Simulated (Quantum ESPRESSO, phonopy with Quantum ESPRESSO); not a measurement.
# Be2C (Fm-3m): a volume series of phonon spectra, part 8 of 10

Aim: how the vibrations of Be2C shift with volume, and the expansion that follows.

Experimental results on record:
- heat capacity C_P per formula unit 43.3 J/mol/K near room temperature (given in “High-Throughput Prediction of Finite-Temperature Properties using the Quasi-Harmonic Approximation”, 2016, arXiv:1603.06924)

Quantum ESPRESSO 7.5; DFT LDA, scalar-relativistic, plane waves, GBRV ultrasoft pseudopotentials.

So far. Step 17 (Ground state at this cell, V/V0 1.03): The run ends at a pressure of -6.13 GPa. Step 18 (Zone-centre response): The Born charges sum to zero within 0.062 e; the rest is removed before use. Acoustic frequencies in this log differ from zero by the error of the sum rule, which ph.x does not impose.

The database entry behind the starting cell differs from later determinations by our own check (0.1 to 0.3 % short, probably kX units), so it need not match the best structure at ambient conditions.

## (20) Phonons, V/V0 1.03

This step: DFT LDA, scalar-relativistic, plane waves, GBRV ultrasoft pseudopotentials (phonopy with Quantum ESPRESSO 4.10.0 / 7.5).

Wall time 17 min (8 threads of Arm Neoverse V1, shared host).

Phonopy, LO-TO term from ph.x's tensors. The phonon branches at the labelled points (cm⁻¹):

```
    point  branch 1  branch 2  branch 3  branch 4  branch 5  branch 6  branch 7  branch 8  branch 9
        Γ         0         0         0       641       641       698       698       698       935
  halfway       288       288       528       583       625       625       720       720       951
        X       405       405       417       644       644       698       698       804       949
  halfway       402       415       443       633       664       699       699       792       931
        U       409       445       492       597       687       703       723       761       885
jump to K       409       445       492       597       687       703       723       761       885
  halfway       312       366       505       598       620       681       699       721       898
        Γ         0         0         0       641       641       698       698       698       935
  halfway       290       290       431       638       638       674       674       708       913
        L       436       436       607       610       610       652       652       804       805
  halfway       435       454       534       609       634       658       741       790       821
        W       375       458       569       569       637       728       728       813       837
  halfway       384       443       459       641       656       676       735       782       913
        X       405       405       417       644       644       698       698       804       949
```

The phonon branches as a text plot (rows in cm⁻¹):

```
    939 |****************          *********                  ***
    899 |                **     ***         ***              *
    859 |                  *****               **          **
    820 |            **                          **********     *
    780 |          **  **** **                  *    ***   *****
    740 |    ***          **  ***              *      ********
    700 |****   *******************************     **  *  ** ***
    660 |* **      ******  ***   ***********************     ****
    620 | *********    ***    ********      *****************
    580 |     **          * *****              *  ***   ****
    540 |     ****         *  **                    *****  *
    500 |                 * **  *            **             *
    460 |         *    *****                        **********
    420 |    *     *********  ** **         *   ****  **      ***
    380 |         ***       *****              *        ********
    340 |       **                         * **
    300 |  ** **                ***         *
    260 |                        ****
    220 |    *                           ***
    180 |                          **
    140 | ***                        *   **
    100 |                            *  *
     60 | *                             *
     20 |*                            **
         Γ           X  U|K            Γ         L        W     X
```

No mode is imaginary beyond numerical noise along the path. The highest zone-centre mode (no LO–TO term) moved by -3.5 % for a volume change of +3.0 %.

The time given is that of the 2 pw.x runs on displaced cells behind this step.

## (21) Self-consistent run, V/V0 0.97

A tight ground state at this cell gives the energy of this member; its pressure is the stress at this cutoff, which can carry an offset from the finite basis.

This step: DFT LDA, scalar-relativistic, plane waves, GBRV ultrasoft pseudopotentials (Quantum ESPRESSO 7.5).

System of this step: Be2C. It takes space group Fm-3m (No. 225, cubic). Conventional cell: a = 4.226 Å, b = 4.226 Å, c = 4.226 Å, α = 90.00°, β = 90.00°, γ = 90.00°. Be has 4 C at 1.83 Å nearest. C has 8 Be at 1.83 Å nearest. Farther neighbours are not listed.

scf.in reads:

```
&CONTROL
  calculation = 'scf'
  prefix      = 'x'
  outdir      = './tmp'
  pseudo_dir  = './pseudo'
  tprnfor     = .true.
  tstress     = .true.
/
&SYSTEM
  ibrav       = 0
  nat         = 3
  ntyp        = 2
  ecutwfc     = 45.0
  ecutrho     = 270.0
  occupations = 'fixed'
  nbnd        = 8
/
&ELECTRONS
  conv_thr         = 1.0d-12
  mixing_beta      = 0.7
  electron_maxstep = 100
/
ATOMIC_SPECIES
 Be      9.0122  Be.upf
 C      12.0110  C.upf
CELL_PARAMETERS angstrom
     0.000000000    2.113122823    2.113122823
     2.113122823    0.000000000    2.113122823
     2.113122823    2.113122823    0.000000000
ATOMIC_POSITIONS crystal
 Be     0.250000000   0.250000000   0.250000000
 Be     0.750000000   0.750000000   0.750000000
 C      0.000000000   0.000000000   0.000000000
K_POINTS automatic
 6 6 6 0 0 0
```

On the command line:

```
$ OMP_NUM_THREADS=1 mpirun -n 8 pw.x -nk 8 -in scf.in > scf.out
```

The log of the run:

```text
[banner, memory and clock lines left out]
Program PWSCF v.7.5

     Message from routine setup:
     using ibrav=0 with symmetry is DISCOURAGED, use correct ibrav instead

     G-vector sticks info

     bravais-lattice index     =            0
     lattice parameter (alat)  =       5.6473  a.u.
     unit-cell volume          =     127.3505 (a.u.)^3
     number of atoms/cell      =            3
     number of atomic types    =            2
     number of electrons       =        12.00
[...]
atom    3 type  2   force =    -0.00000000   -0.00000000    0.00000000

     Total force =     0.000000     Total SCF correction =     0.000000

     Computing stress (Cartesian axis) and pressure

          total   stress  (Ry/bohr**3)                   (kbar)     P=       68.93
   0.00046855  -0.00000000  -0.00000000           68.93       -0.00       -0.00
  -0.00000000   0.00046855  -0.00000000           -0.00       68.93       -0.00
  -0.00000000  -0.00000000   0.00046855           -0.00       -0.00       68.93

     XML data file, charge density, pseudopotentials, collected wavefunctions
[key lines of the parts left out:]
!    total energy              =     -67.58178367 Ry
convergence has been achieved in  16 iterations
```

Elapsed: 1.3 s, on 8 MPI ranks; 9.8 s of CPU time.

The run ends at a pressure of 6.89 GPa.

## (22) Born charges and dielectric tensor

In a polar crystal the Born charges and ε∞ give the long-range dipole term that a finite supercell misses. They are those of this k-mesh and were not tested on a denser one; where the gap is small they converge slowly, and the LO modes with them.

ph.in reads:

```
phonons
&INPUTPH
  prefix = 'x'
  outdir = './tmp'
  fildyn = 'x.dyn'
  tr2_ph = 1.0d-18
  epsil  = .true.
/
0.000000000 0.000000000 0.000000000
```

scf.in is that of step 21.

On the command line:

```
$ OMP_NUM_THREADS=1 mpirun -n 8 ph.x -nk 8 -in ph.in > ph.out
```

The log of the run:

```text
[banner, memory and clock lines left out]
Program PHONON v.7.5

     ./tmp/x.save/

     IMPORTANT: XC functional enforced from input :
     Exchange-correlation= PZ
                           (   1   1   0   0   0   0   0)
     Any further DFT definition will be discarded
     Please, verify this is what you really want

     G-vector sticks info

     Reading collected, re-writing distributed wavefunctions in ./tmp/

     Number and degeneracy of irreps per q-point
       N         xq(1)         xq(2)         xq(3)   N irreps
[...]
freq (    1) =      -0.890011 [THz] =     -29.687558 [cm-1]
     freq (    2) =      -0.890011 [THz] =     -29.687558 [cm-1]
     freq (    3) =      -0.890011 [THz] =     -29.687558 [cm-1]
[...]
freq (    8) =      22.459890 [THz] =     749.181292 [cm-1]
     freq (    9) =      22.459890 [THz] =     749.181292 [cm-1]
 **************************************************************************

     Mode symmetry, O_h (m-3m)  point group:

     freq (   1-   3) =        -29.7  [cm-1]   --> T_1u G_15  G_4- I
     freq (   4-   6) =        708.1  [cm-1]   --> T_1u G_15  G_4- I
     freq (   7-   9) =        749.2  [cm-1]   --> T_2g G_25' G_5+ R
```

Run time: 11 s. Hardware: 8 MPI ranks.

ε∞:

```
7.09 0.00 0.00
0.00 7.09 0.00
0.00 0.00 7.09
```

The Born charges sum to zero within 0.056 e; the rest is removed before use. Acoustic frequencies in this log differ from zero by the error of the sum rule, which ph.x does not impose.

## (23) A displaced supercell

One atom (for the harmonic constants) or a pair of atoms (for the cubic ones) is moved by a few hundredths of an ångström; the forces on all atoms give a column of force constants. The threshold is tight because the forces are small.

System of this step: Be2C. The cell holds 81 atoms: 54 Be and 27 C. Cell: a = 8.965 Å, b = 8.965 Å, c = 8.965 Å, α = 60.0°, β = 60.0°, γ = 60.0°. It derives from Be2C, repeated 3×3×3.

disp-00001.in reads:

```
&CONTROL
  calculation = 'scf'
  prefix      = 'x'
  outdir      = './tmp'
  pseudo_dir  = './pseudo'
  tprnfor     = .true.
  disk_io     = 'none'
/
&SYSTEM
  ibrav       = 0
  nat         = 81
  ntyp        = 2
  ecutwfc     = 45.0
  ecutrho     = 270.0
  occupations = 'fixed'
  nbnd        = 164
/
&ELECTRONS
  conv_thr         = 1.0d-11
  mixing_beta      = 0.7
  electron_maxstep = 100
/
ATOMIC_SPECIES
 Be      9.0122  Be.upf
 C      12.0110  C.upf
CELL_PARAMETERS angstrom
     0.000000000    6.339368469    6.339368469
     6.339368469    0.000000000    6.339368469
     6.339368469    6.339368469    0.000000000
ATOMIC_POSITIONS crystal
 Be     0.085564176   0.083333333   0.083333333
 Be     0.416666667   0.083333333   0.083333333
 Be     0.750000000   0.083333333   0.083333333
 Be     0.083333333   0.416666667   0.083333333
 Be     0.416666667   0.416666667   0.083333333
 Be     0.750000000   0.416666667   0.083333333
 Be     0.083333333   0.750000000   0.083333333
 Be     0.416666667   0.750000000   0.083333333
 Be     0.750000000   0.750000000   0.083333333
 Be     0.083333333   0.083333333   0.416666667
 Be     0.416666667   0.083333333   0.416666667
 Be     0.750000000   0.083333333   0.416666667
 Be     0.083333333   0.416666667   0.416666667
 Be     0.416666667   0.416666667   0.416666667
 Be     0.750000000   0.416666667   0.416666667
 Be     0.083333333   0.750000000   0.416666667
 Be     0.416666667   0.750000000   0.416666667
 Be     0.750000000   0.750000000   0.416666667
 Be     0.083333333   0.083333333   0.750000000
 Be     0.416666667   0.083333333   0.750000000
 Be     0.750000000   0.083333333   0.750000000
 Be     0.083333333   0.416666667   0.750000000
 Be     0.416666667   0.416666667   0.750000000
 Be     0.750000000   0.416666667   0.750000000
 Be     0.083333333   0.750000000   0.750000000
 Be     0.416666667   0.750000000   0.750000000
 Be     0.750000000   0.750000000   0.750000000
 Be     0.250000000   0.250000000   0.250000000
 Be     0.583333333   0.250000000   0.250000000
 Be     0.916666667   0.250000000   0.250000000
 Be     0.250000000   0.583333333   0.250000000
 Be     0.583333333   0.583333333   0.250000000
 Be     0.916666667   0.583333333   0.250000000
 Be     0.250000000   0.916666667   0.250000000
 Be     0.583333333   0.916666667   0.250000000
 Be     0.916666667   0.916666667   0.250000000
 Be     0.250000000   0.250000000   0.583333333
 Be     0.583333333   0.250000000   0.583333333
 Be     0.916666667   0.250000000   0.583333333
 Be     0.250000000   0.583333333   0.583333333
 Be     0.583333333   0.583333333   0.583333333
 Be     0.916666667   0.583333333   0.583333333
 Be     0.250000000   0.916666667   0.583333333
 Be     0.583333333   0.916666667   0.583333333
 Be     0.916666667   0.916666667   0.583333333
 Be     0.250000000   0.250000000   0.916666667
 Be     0.583333333   0.250000000   0.916666667
 Be     0.916666667   0.250000000   0.916666667
 Be     0.250000000   0.583333333   0.916666667
 Be     0.583333333   0.583333333   0.916666667
 Be     0.916666667   0.583333333   0.916666667
 Be     0.250000000   0.916666667   0.916666667
 Be     0.583333333   0.916666667   0.916666667
 Be     0.916666667   0.916666667   0.916666667
 C      0.000000000   0.000000000   0.000000000
 C      0.333333333   0.000000000   0.000000000
 C      0.666666667   0.000000000   0.000000000
 C      0.000000000   0.333333333   0.000000000
 C      0.333333333   0.333333333   0.000000000
 C      0.666666667   0.333333333   0.000000000
 C      0.000000000   0.666666667   0.000000000
 C      0.333333333   0.666666667   0.000000000
 C      0.666666667   0.666666667   0.000000000
 C      0.000000000   0.000000000   0.333333333
 C      0.333333333   0.000000000   0.333333333
 C      0.666666667   0.000000000   0.333333333
 C      0.000000000   0.333333333   0.333333333
 C      0.333333333   0.333333333   0.333333333
 C      0.666666667   0.333333333   0.333333333
 C      0.000000000   0.666666667   0.333333333
 C      0.333333333   0.666666667   0.333333333
 C      0.666666667   0.666666667   0.333333333
 C      0.000000000   0.000000000   0.666666667
 C      0.333333333   0.000000000   0.666666667
 C      0.666666667   0.000000000   0.666666667
 C      0.000000000   0.333333333   0.666666667
 C      0.333333333   0.333333333   0.666666667
 C      0.666666667   0.333333333   0.666666667
 C      0.000000000   0.666666667   0.666666667
 C      0.333333333   0.666666667   0.666666667
 C      0.666666667   0.666666667   0.666666667
K_POINTS automatic
 3 3 3 0 0 0
```

On the command line:

```
$ OMP_NUM_THREADS=1 mpirun -n 4 pw.x -nk 4 -in disp-00001.in > disp-00001.out
```

The log of the run:

```text
[banner, memory and clock lines left out]
Program PWSCF v.7.5

     Message from routine setup:
     using ibrav=0 with symmetry is DISCOURAGED, use correct ibrav instead

     G-vector sticks info

     bravais-lattice index     =            0
     lattice parameter (alat)  =      16.9418  a.u.
     unit-cell volume          =    3438.4648 (a.u.)^3
     number of atoms/cell      =           81
     number of atomic types    =            2
     number of electrons       =       324.00
[...]
atom    1 type  1   force =     0.00021849   -0.00819849   -0.00819849
     atom    2 type  1   force =     0.00012378    0.00053805    0.00053805
     atom    3 type  1   force =    -0.00012424    0.00053235    0.00053235
[...]
atom   80 type  2   force =    -0.00005796    0.00000068    0.00000068
     atom   81 type  2   force =     0.00005805    0.00000010    0.00000010

     Total force =     0.013065     Total SCF correction =     0.000002
     Message from routine punch:
     Nothing written, as per user request (disk_io='none')
[key lines of the parts left out:]
!    total energy              =   -1824.71836297 Ry
convergence has been achieved in  16 iterations
```

The job ended after 17 min (4 MPI ranks).

## (24) Phonons, V/V0 0.97

This step: DFT LDA, scalar-relativistic, plane waves, GBRV ultrasoft pseudopotentials (phonopy with Quantum ESPRESSO 4.10.0 / 7.5).

It took 17 min on 8 threads.

Phonopy, LO-TO term from ph.x's tensors. The phonon branches at the labelled points (cm⁻¹):

```
    point  branch 1  branch 2  branch 3  branch 4  branch 5  branch 6  branch 7  branch 8  branch 9
        Γ         0         0         0       712       712       750       750       750       996
  halfway       314       314       559       629       674       674       787       787      1009
        X       450       450       462       675       675       771       771       855       997
  halfway       447       461       487       662       698       770       774       844       979
        U       452       491       538       623       750       761       777       813       936
jump to K       452       491       538       623       750       761       777       813       936
  halfway       340       380       545       648       663       753       767       768       955
        Γ         0         0         0       712       712       750       750       750       996
  halfway       302       302       470       691       691       742       742       750       971
        L       451       451       658       658       667       729       729       845       851
  halfway       472       487       572       644       698       721       810       832       872
        W       421       501       616       616       678       782       782       875       885
  halfway       430       487       505       677       682       753       801       833       962
        X       450       450       462       675       675       771       771       855       997
```

The phonon branches as a text plot (rows in cm⁻¹):

```
    992 |***************         ***********                  ***
    950 |               ***     *           ****             *
    908 |                  *****                *          **
    866 |            **                          ***********   **
    824 |          **  ****                          ***    ***
    781 |  **************************           *    *  **** ****
    739 |**              ********************************   ***
    697 |*****        ***   **   **************   ***************
    655 |     ************    *****            *********   **   *
    612 |     **          * ****               *  ***   ***
    570 |     ****         ***               **      ****  **
    528 |         *      *****  *
    486 |          ** *****                 *       *************
    444 |    *     ************* **             *****  ***  *****
    401 |         *           **               *          **
    359 |       **              *          * **
    317 |  ** **                   **       *
    275 |                        **
    232 |    *                           ***
    190 |  **                      **
    148 | *                          *   **
    106 | *                          *  *
     63 |                               *
     21 |*                            **
         Γ           X  U|K            Γ         L        W     X
```

No mode is imaginary beyond numerical noise along the path. The highest zone-centre mode (no LO–TO term) moved by +3.6 % for a volume change of -3.0 %.

The time given is that of the 2 pw.x runs on displaced cells behind this step.

## (25) Self-consistent run, V/V0 1.05

A tight ground state at this cell gives the energy of this member; its pressure is the stress at this cutoff, which can carry an offset from the finite basis.

This step: DFT LDA, scalar-relativistic, plane waves, GBRV ultrasoft pseudopotentials (Quantum ESPRESSO 7.5).

System of this step: Be2C. Symmetry: Fm-3m, No. 225, cubic system. The conventional cell has a = 4.339 Å, b = 4.339 Å, c = 4.339 Å, α = 90.00°, β = 90.00°, γ = 90.00°. Nearest to Be lie 4 C at 1.88 Å. Nearest to C lie 8 Be at 1.88 Å. Farther neighbours are not listed.

Edit scf.in of step 22 so:

```diff
@@ -26,5 +26,5 @@
 CELL_PARAMETERS angstrom
-     0.000000000    2.113122823    2.113122823
-     2.113122823    0.000000000    2.113122823
-     2.113122823    2.113122823    0.000000000
+     0.000000000    2.169687876    2.169687876
+     2.169687876    0.000000000    2.169687876
+     2.169687876    2.169687876    0.000000000
 ATOMIC_POSITIONS crystal
```

On the command line:

```
$ OMP_NUM_THREADS=1 mpirun -n 8 pw.x -nk 8 -in scf.in > scf.out
```

The log of the run:

```text
[banner, memory and clock lines left out]
Program PWSCF v.7.5

     Message from routine setup:
     using ibrav=0 with symmetry is DISCOURAGED, use correct ibrav instead

     G-vector sticks info

     bravais-lattice index     =            0
     lattice parameter (alat)  =       5.7984  a.u.
     unit-cell volume          =     137.8537 (a.u.)^3
     number of atoms/cell      =            3
     number of atomic types    =            2
     number of electrons       =        12.00
[...]
atom    3 type  2   force =     0.00000000   -0.00000000   -0.00000000

     Total force =     0.000000     Total SCF correction =     0.000000

     Computing stress (Cartesian axis) and pressure

          total   stress  (Ry/bohr**3)                   (kbar)     P=      -97.57
  -0.00066328   0.00000000   0.00000000          -97.57        0.00        0.00
   0.00000000  -0.00066328   0.00000000            0.00      -97.57        0.00
   0.00000000   0.00000000  -0.00066328            0.00        0.00      -97.57

     XML data file, charge density, pseudopotentials, collected wavefunctions
[key lines of the parts left out:]
!    total energy              =     -67.58056596 Ry
convergence has been achieved in  14 iterations
```

Wall time 1.3 s (8 MPI ranks); 10 s of CPU time.

The run ends at a pressure of -9.76 GPa.

[end of part 8 of 10]

[Logs are printed without paths, hosts, clocks, repeated set-up lines and the standing remarks that a program may print on its own settings, such as how far it seeks lower states.]

[Hosts, paths, dates, database ids (printed as entryN), source tags and the programs' standing remarks are cut or masked in the printed files.]

[A step with changed settings may run another functional than the one named; its input shows which.]

[Of the runs on displaced cells, only some may be shown.]
